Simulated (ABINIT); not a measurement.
## A GW run on PbI2 (P-3m1) in ABINIT, with inputs changed

What do changed inputs do to GW on PbI2 (P-3m1)?

Calculated with ABINIT 10.8.3; PBE and many-body steps on it, plane waves.

### 1. The structure

It takes space group P-3m1 (No. 164, trigonal). Conventional cell: a = 4.555 Å, b = 4.555 Å, c = 6.977 Å, α = 90.00°, β = 90.00°, γ = 120.00°. Nearest to Pb lie 6 I at 3.21 Å. I has 3 Pb at 3.21 Å nearest. Farther neighbours and most contacts between anions are not listed.

The cell and positions come from the Crystallography Open Database and are kept as given unless a step says otherwise. Spin-orbit coupling is left out unless a step names it.

### 2. Screening, 3×3×2 mesh, 281 bands, screening to 152.4 eV

This step: ABINIT 10.8.3; RPA screening on PBE, plane waves, norm-conserving pseudopotentials.

The RPA dielectric matrix is built and inverted for each q.

run.abi

```
acell 3*1.0 Angstrom
rprim 
  4.554999999978 0.000000000005 0.000000000000
  -2.277499999993 3.944745714217 0.000000000000
  0.000000000000 0.000000000000 6.977000000000
ntypat 2
znucl 82 53
natom 3
typat 1 2 2
xred 
  0.000000000000 0.000000000000 0.000000000000
  0.333333333333 0.666666666667 0.265000000000
  0.666666666667 0.333333333333 0.735000000000
pp_dirpath "pseudos"
pseudos "Pb.upf, I.upf"
ecut 31
ngkpt 3 3 2
nshiftk 1
shiftk 0 0 0
kptopt 1
chksymbreak 0
istwfk *1
occopt 1
irdwfk 1
optdriver 3
nband 281
ecuteps 5.6
inclvkb 2
awtr 1
symchi 1
indata_prefix "in"
outdata_prefix "out"
tmpdata_prefix "tmp"
```

Started as:

```bash
> OMP_NUM_THREADS=1 mpirun -n 8 abinit run.abi > log
```

The program printed:

```text
.Version 10.8.3 of ABINIT. v10.8.2 released Aug 2026.

 Symmetries : space group P-3 m 1 (#164); Bravais hP (primitive hexag.)
[... echo of the input left out ...]
== DATASET  1 ==================================================================
-   mpi_nproc: 8, omp_nthreads: 1 (-1 if OMP is not activated)

--- !DatasetInfo
iteration_state: {dtset: 1, }
dimensions: {natom: 3, nkpt: 6, mband: 281, nsppol: 1, nspinor: 1, nspden: 1, mpw: 7018, }
cutoff_energies: {ecut:  31.0, pawecutdg:  -1.0, }
electrons: {nelect:   2.80000000E+01, charge:   0.00000000E+00, occopt:   1.00000000E+00, tsmear:   1.00000000E-02, }

 SCREENING: Calculation of the susceptibility and dielectric matrices

 Based on a program developped by R.W. Godby, V. Olevano, G. Onida, and L. Reining.
 Incorporated in ABINIT by V. Olevano, G.-M. Rignanese, and M. Torrent.
.Using double precision arithmetic ; gwpc =  8

[... cell and pseudopotentials left out ...]
--------------------------------------------------------------------------------

 ==== K-mesh for the wavefunctions ====
 Number of points in the irreducible wedge :     6
[... list of points left out ...]
 Together with 12 symmetry operations and time-reversal symmetry
 yields    18 points in the full Brillouin Zone.

 ==== Q-mesh for the screening function ====
 Number of points in the irreducible wedge :     6
[... list of points left out ...]
 Together with 12 symmetry operations and time-reversal symmetry
 yields    18 points in the full Brillouin Zone.

 setmesh: FFT mesh size selected  =    27x   27x   48
          total number of points  =        34992

 vcoul_init : cutoff-mode = AUXILIARY_FUNCTION
 q-points for optical limit:   1
     1)      0.000010    0.000020    0.000030

- screening: taking advantage of time-reversal symmetry
- Maximum band index for partially occupied states nbvw = 14
- Remaining bands to be divided among processors   nbcw = 267
- Number of bands treated by each node ~33

 Number of electrons calculated from density =   28.0000; Expected =   28.0000
 average of density, n =  0.033097
 r_s =    1.9322
 omega_plasma =   17.5488 [eV]

 calculating chi0 at frequencies [eV] :
  1    0.000000E+00    0.000000E+00
  2    0.000000E+00    1.754883E+01

--------------------------------------------------------------------------------
  q-point number  1        q = ( 0.000000, 0.000000, 0.000000) [r.l.u.]
--------------------------------------------------------------------------------
[... chi0 elements left out ...]
 For q-point:  0.000010 0.000020 0.000030
  dielectric constant =   6.1388
  dielectric constant without local fields =   7.6806

  Average fulfillment of the sum rule on Im[epsilon] for q-point    1 :    114.37  [%]
[... wings left out ...]
  q-point number  2        q = ( 0.333333, 0.000000, 0.000000) [r.l.u.]
--------------------------------------------------------------------------------
[... chi0 elements left out ...]
  Average fulfillment of the sum rule on Im[epsilon] for q-point    2 :    122.38  [%]

 [... 4 further q-points ...]
```

Run time: 75 s. Hardware: 8 MPI ranks of Intel Xeon Platinum 8259CL at 2.50GHz (Skylake/Cascade Lake), shared host; peak memory 2.4 GiB.

Numbers from this step:

| Item | Value |
| --- | --- |
| ε∞ with local fields, on this mesh, along the program's q direction | 6.139 |
| the same without local fields | 7.681 |
| plasma frequency | 17.55 eV |
| plane waves in the screening matrix | 537 |

Local fields lower ε∞ by 20 %. On a Γ-centred mesh this coarse the value itself is usually too large, while a short band sum pulls it down.

### 3. Base

The self-energy is evaluated for the states that the input lists, and the levels follow from it, in one-shot runs by the linearised quasiparticle equation.

This step: G0W0 on PBE, plane waves, norm-conserving pseudopotentials.

Edit run.abi of step 2 so:

```diff
@@ -24,8 +24,17 @@
 irdwfk 1
-optdriver 3
+optdriver 4
 nband 281
+gwcalctyp 0
+ecutsigx 31
+symsigma 1
+nkptgw 2
+kptgw 
+  0.0000000000 0.0000000000 0.5000000000
+  0.0000000000 0.0000000000 0.0000000000
+bdgw 
+  12 17
+  12 17
 ecuteps 5.6
-inclvkb 2
-awtr 1
-symchi 1
+irdscr 1
+ppmodel 1
 indata_prefix "in"
```

The program printed:

```text
.Version 10.8.3 of ABINIT. v10.8.2 released Aug 2026.

 Symmetries : space group P-3 m 1 (#164); Bravais hP (primitive hexag.)
[... echo of the input left out ...]
== DATASET  1 ==================================================================
-   mpi_nproc: 8, omp_nthreads: 1 (-1 if OMP is not activated)

--- !DatasetInfo
iteration_state: {dtset: 1, }
dimensions: {natom: 3, nkpt: 6, mband: 281, nsppol: 1, nspinor: 1, nspden: 1, mpw: 7018, }
cutoff_energies: {ecut:  31.0, pawecutdg:  -1.0, }
electrons: {nelect:   2.80000000E+01, charge:   0.00000000E+00, occopt:   1.00000000E+00, tsmear:   1.00000000E-02, }

 SIGMA: Calculation of the GW corrections

 Based on a program developped by R.W. Godby, V. Olevano, G. Onida, and L. Reining.
 Incorporated in ABINIT by V. Olevano, G.-M. Rignanese, and M. Torrent.
.Using double precision arithmetic ; gwpc =  8

[... cell and pseudopotentials left out ...]
--------------------------------------------------------------------------------

 ==== K-mesh for the wavefunctions ====
 Number of points in the irreducible wedge :     6
[... list of points left out ...]
 Together with 12 symmetry operations and time-reversal symmetry
 yields    18 points in the full Brillouin Zone.

 ==== Q-mesh for screening function ====
 Number of points in the irreducible wedge :     6
[... list of points left out ...]
 Together with 12 symmetry operations and time-reversal symmetry
 yields    18 points in the full Brillouin Zone.

 vcoul_init : cutoff-mode = AUXILIARY_FUNCTION
 q-points for optical limit:   1
     1)      0.000010    0.000020    0.000030
 setmesh: FFT mesh size selected  =    40x   40x   72
          total number of points  =       115200

 Number of electrons calculated from density =   28.0000; Expected =   28.0000
 average of density, n =  0.033097
 r_s =    1.9322
 omega_plasma =   17.5488 [eV]

 === KS Band Gaps ===
  >>>> For spin  1
   Minimum direct gap =   2.2206 [eV], located at k-point      :   0.0000  0.0000  0.5000
   Fundamental gap    =   2.2206 [eV], Top of valence bands at :   0.0000  0.0000  0.5000
                                       Bottom of conduction at :   0.0000  0.0000  0.5000
 SIGMA fundamental parameters:
 PLASMON POLE MODEL  1
 number of plane-waves for SigmaX                 6957
 number of plane-waves for SigmaC and W            537
 number of plane-waves for wavefunctions          6957
 number of bands                                   281
 number of independent spin polarizations            1
 number of spinorial components                      1
 number of k-points in IBZ                           6
 number of q-points in IBZ                           6
 number of symmetry operations                      12
 number of k-points in BZ                           18
 number of q-points in BZ                           18
 number of frequencies for dSigma/dE                 9
 frequency step for dSigma/dE [eV]                0.25
 number of omega for Sigma on real axis              0
 max omega for Sigma on real axis  [eV]           0.00
 zcut for avoiding poles [eV]                     0.10

 EPSILON^-1 parameters (SCR file):
 dimension of the eps^-1 matrix on file            537
 dimension of the eps^-1 matrix used               537
 number of plane-waves for wavefunctions          6957
 number of bands                                   281
 number of q-points in IBZ                           6
 number of frequencies                               2
 number of real frequencies                          1
 number of imag frequencies                          1

 matrix elements of self-energy operator (all in [eV])

 Perturbative Calculation

--- !SelfEnergy_ee
iteration_state: {dtset: 1, }
kpoint     : [   0.000,    0.000,    0.500, ]
spin       : 1
KS_gap     :    2.221
QP_gap     :    2.914
Delta_QP_KS:    0.694
data: !SigmaeeData |
     Band     E0 <VxcDFT>   SigX SigC(E0)      Z dSigC/dE  Sig(E)    E-E0       E
       12   0.543 -11.450 -14.019   1.713   0.778  -0.286 -12.116  -0.666  -0.123
       13   0.543 -11.450 -14.019   1.713   0.778  -0.286 -12.116  -0.666  -0.123
       14   1.299 -11.859 -13.771   1.101   0.786  -0.273 -12.496  -0.637   0.662
       15   3.520  -8.922  -5.802  -3.050   0.808  -0.237  -8.865   0.057   3.576
       16   4.474 -10.002  -6.950  -2.971   0.801  -0.248  -9.937   0.065   4.539
       17   4.474 -10.002  -6.950  -2.971   0.801  -0.248  -9.937   0.065   4.539

--- !SelfEnergy_ee
iteration_state: {dtset: 1, }
kpoint     : [   0.000,    0.000,    0.000, ]
spin       : 1
KS_gap     :    3.170
QP_gap     :    3.948
Delta_QP_KS:    0.779
data: !SigmaeeData |
     Band     E0 <VxcDFT>   SigX SigC(E0)      Z dSigC/dE  Sig(E)    E-E0       E
[...]
15   3.762  -9.089  -5.925  -3.056   0.805  -0.242  -9.002   0.087   3.849
       16   4.664 -10.191  -7.064  -3.021   0.799  -0.251 -10.107   0.084   4.748
       17   4.664 -10.191  -7.064  -3.021   0.799  -0.251 -10.107   0.084   4.748

== END DATASET(S) ==============================================================
================================================================================

 -outvars: echo values of variables after computation  --------
           etotal      0.0000000000E+00
            nband         281
             nkpt           6
          spgroup         164
 [... the other variables as echoed above ...]

 Calculation completed.
```

The job ended after 46 s (8 MPI ranks; peak memory 2.7 GiB; 6 min of CPU time).

This step gave:

```
G0W0 gap on the points computed              : 2.914 eV
starting gap on the mesh                     : 2.221 eV
k of the valence top                         : 0, 0, 0.5
k of the conduction bottom                   : 0, 0, 0.5
Z at the valence top                         : 0.786
Z at the conduction bottom                   : 0.808
least direct G0W0 gap on the computed points : 2.914 eV
```

The gap on the mesh goes from 2.22 eV to 2.91 eV, a correction of +0.69 eV.

### 4. Coulomb singularity

Edit run.abi of step 3 so:

```diff
@@ -39,2 +39,3 @@
 ppmodel 1
+gw_icutcoul 0
 indata_prefix "in"
```

The program printed:

```text
.Version 10.8.3 of ABINIT. v10.8.2 released Aug 2026.

 Symmetries : space group P-3 m 1 (#164); Bravais hP (primitive hexag.)
[... echo of the input left out ...]
== DATASET  1 ==================================================================
-   mpi_nproc: 8, omp_nthreads: 1 (-1 if OMP is not activated)

--- !DatasetInfo
iteration_state: {dtset: 1, }
dimensions: {natom: 3, nkpt: 6, mband: 281, nsppol: 1, nspinor: 1, nspden: 1, mpw: 7018, }
cutoff_energies: {ecut:  31.0, pawecutdg:  -1.0, }
electrons: {nelect:   2.80000000E+01, charge:   0.00000000E+00, occopt:   1.00000000E+00, tsmear:   1.00000000E-02, }

 SIGMA: Calculation of the GW corrections

 Based on a program developped by R.W. Godby, V. Olevano, G. Onida, and L. Reining.
 Incorporated in ABINIT by V. Olevano, G.-M. Rignanese, and M. Torrent.
.Using double precision arithmetic ; gwpc =  8

[... cell and pseudopotentials left out ...]
--------------------------------------------------------------------------------

 ==== K-mesh for the wavefunctions ====
 Number of points in the irreducible wedge :     6
[... list of points left out ...]
 Together with 12 symmetry operations and time-reversal symmetry
 yields    18 points in the full Brillouin Zone.

 ==== Q-mesh for screening function ====
 Number of points in the irreducible wedge :     6
[... list of points left out ...]
 Together with 12 symmetry operations and time-reversal symmetry
 yields    18 points in the full Brillouin Zone.

 === Spherical cutoff ===

  Cutoff radius .........    15.3763 [Bohr]
  Volume of the sphere ..   15228.08 [Bohr^3]
 q-points for optical limit:   1
     1)      0.000010    0.000020    0.000030
 setmesh: FFT mesh size selected  =    40x   40x   72
          total number of points  =       115200

[...]
number of omega for Sigma on real axis              0
 max omega for Sigma on real axis  [eV]           0.00
 zcut for avoiding poles [eV]                     0.10

 EPSILON^-1 parameters (SCR file):
 dimension of the eps^-1 matrix on file            537
 dimension of the eps^-1 matrix used               537
 number of plane-waves for wavefunctions          6957
 number of bands                                   281
 number of q-points in IBZ                           6
 number of frequencies                               2
 number of real frequencies                          1
 number of imag frequencies                          1

 matrix elements of self-energy operator (all in [eV])

 Perturbative Calculation

--- !SelfEnergy_ee
iteration_state: {dtset: 1, }
kpoint     : [   0.000,    0.000,    0.500, ]
spin       : 1
KS_gap     :    2.221
QP_gap     :    2.846
Delta_QP_KS:    0.626
data: !SigmaeeData |
     Band     E0 <VxcDFT>   SigX SigC(E0)      Z dSigC/dE  Sig(E)    E-E0       E
       12   0.543 -11.450 -14.223   1.799   0.780  -0.282 -12.210  -0.759  -0.216
       13   0.543 -11.450 -14.223   1.799   0.780  -0.282 -12.210  -0.759  -0.216
       14   1.299 -11.859 -13.873   1.138   0.788  -0.269 -12.549  -0.690   0.609
[...]
--- !SelfEnergy_ee
iteration_state: {dtset: 1, }
kpoint     : [   0.000,    0.000,    0.000, ]
spin       : 1
KS_gap     :    3.170
QP_gap     :    3.945
Delta_QP_KS:    0.775
data: !SigmaeeData |
     Band     E0 <VxcDFT>   SigX SigC(E0)      Z dSigC/dE  Sig(E)    E-E0       E
[...]
16   4.664 -10.191  -7.098  -3.088   0.799  -0.252 -10.187   0.004   4.668
       17   4.664 -10.191  -7.098  -3.088   0.799  -0.252 -10.187   0.004   4.668

== END DATASET(S) ==============================================================
================================================================================

 -outvars: echo values of variables after computation  --------
           etotal      0.0000000000E+00
            nband         281
             nkpt           6
          spgroup         164
 [... the other variables as echoed above ...]

 Calculation completed.
```

It took 46 s on 8 MPI ranks; peak memory 2.7 GiB.

This step gave:

```
G0W0 gap on the points computed              : 2.847 eV
starting gap on the mesh                     : 2.221 eV
k of the valence top                         : 0, 0, 0.5
k of the conduction bottom                   : 0, 0, 0.5
Z at the valence top                         : 0.788
Z at the conduction bottom                   : 0.807
least direct G0W0 gap on the computed points : 2.847 eV
```

Against G0W0 in ABINIT (3×3×2 mesh, 281 bands, screening to 152.4 eV, Godby-Needs plasmon pole), the gap moves by −0.067 eV.

### 5. Side by side

Times are wall times on 8 MPI ranks of Intel Xeon Platinum 8259CL at 2.50GHz (Skylake/Cascade Lake), shared host, good to a factor of about two. A run's time includes the screening step that it read.

```
                run   mesh  bands  screening cutoff (eV)  DFT gap (eV)  gap on the mesh (eV)  direct (eV)  ε∞ used   time
               base  3×3×2    281                  152.4         2.221                 2.914        2.914     6.14  2 min
Coulomb singularity  3×3×2    281                  152.4         2.221                 2.847        2.847     6.14  2 min
```

### 6. Summary of results

```yaml
base: 2.914 eV
coulomb_singularity: 2.847 eV
known_limits: not at the basis limit; exchange with frozen shells missing; no spin-orbit coupling; coarse k mesh
```

Coulomb singularity: −0.067 eV against base (keys changed: gw_icutcoul). Bands and cutoff are finite, so the gap is not at the basis limit. The miss can reach some tenths of an eV and take either sign; the mesh is an error of its own. In the G0W0 runs levels were corrected at 2 k points alone, so a gap called «on the mesh» is the least over those, and an edge elsewhere would be missed. The 3×3×2 mesh is coarse for this cell, which bears on the long-range parts of exchange and screening. Where an edge is built on 6p states of lead, bismuth or thallium, scalar-relativistic gaps usually stand too wide, by a few tenths to over one eV. The norm-conserving file of at least one element keeps a d shell over frozen s and p shells of the same row. Exchange with those shells is missing from the self-energy, an error of 0.3 to 0.9 eV in cases checked, whose sign depends on which edge lies on those atoms. The many-body steps are scalar-relativistic: spin-orbit coupling is not in them.

[Paths, hosts, dates, memory and timing lines, banners, echoed tables and standing remarks are left out of the program output.]

[Logs are printed without paths, hosts, clocks, repeated set-up lines and the standing remarks that a program may print on its own settings, such as how far it seeks lower states.]

[Runs of the session that timed out or met a known fault of the program may be left out.]

[Hosts, paths, dates, database ids (printed as entryN), source tags and the programs' standing remarks are cut or masked in the printed files.]

[G0W0 gaps are taken among the corrected bands and points alone; a level outside them can change the order at an edge.]

[Where the unnamed code stands beside ABINIT at settings called matched, ABINIT's density can come from a denser mesh and the files from another edition; pairs whose starting gaps differed by over 0.03 eV were left out, so agreement reads better than it is.]
